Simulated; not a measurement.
Entries from a set of simulations; values are calculated unless marked as measured.

Quasiparticle gap of CaF2 (Fluorite). The structure is cubic, space group Fm-3m (No. 225). The conventional cell has a = 5.462 Å, b = 5.462 Å, c = 5.462 Å, α = 90.00°, β = 90.00°, γ = 90.00°. Nearest to Ca lie 8 F at 2.37 Å. F has 4 Ca at 2.37 Å nearest. Farther neighbours and most contacts between anions are not listed. The calculation used DFT, PBE, plane waves, PAW (and 1 further level or step), with cutoff 420 eV, 8×8×8 k-mesh, smearing width 0.02 eV, default PAW in one of its runs. The PBE gap over mesh and path is 7.301 eV, from k = (0.500, 0.000, 0.500) to k = Γ. The G0W0@PBE gap over all 16 irreducible mesh points is 10.516 eV, from k = (0.000, -0.500, -0.500) to k = Γ. The GW settings are 6×6×6 mesh, 261 empty bands, screening to 200 eV and the known limits are finite bands, screening cutoff and k mesh; no spin-orbit coupling in G0W0. It took 2 runs, 16 s in all on 1 × NVIDIA H100 80GB HBM3 (shared by 6 runs) with 3 threads of AMD EPYC 7R13 (Zen 3), shared host (the runs of this entry). Over all 16 irreducible mesh points the G0W0 gap is 10.516 eV, from k = (0.000, -0.500, -0.500) to k = Γ. The PBE gap of this run on the mesh is 7.301 eV. The two states that bound the G0W0 gap lie that far apart at the start, so the correction of the gap is 10.516 − 7.301 = +3.215 eV. The valence state moves by 1.052 − 3.326 = −2.274 eV and the conduction state by 11.569 − 10.627 = +0.942 eV, on the run's own scale; with 54 bands the edge states move by −2.095 and +1.039 eV, so the split between the edges depends on the bands and cutoff. The cell and positions come from the Crystallography Open Database and are kept as given unless a step says otherwise.

```
Ca F
1.0
     0.00000    2.73100    2.73100
     2.73100    0.00000    2.73100
     2.73100    2.73100    0.00000
Ca F
1 2
Direct
  0.00000 0.00000 0.00000
  0.25000 0.25000 0.25000
  0.75000 0.75000 0.75000
```

[Paths, hosts, dates, memory and timing lines, banners, echoed tables and standing remarks are left out of the program output.]

[Logs are printed without paths, hosts, clocks, repeated set-up lines and the standing remarks that a program may print on its own settings, such as how far it seeks lower states.]

[Runs of the session that timed out or met a known fault of the program may be left out.]

[Cells called generated may have been cut or substituted from an entry of the Crystallography Open Database or the Materials Project.]

[Hosts, paths, dates, database ids (printed as entryN), source tags and the programs' standing remarks are cut or masked in the printed files.]
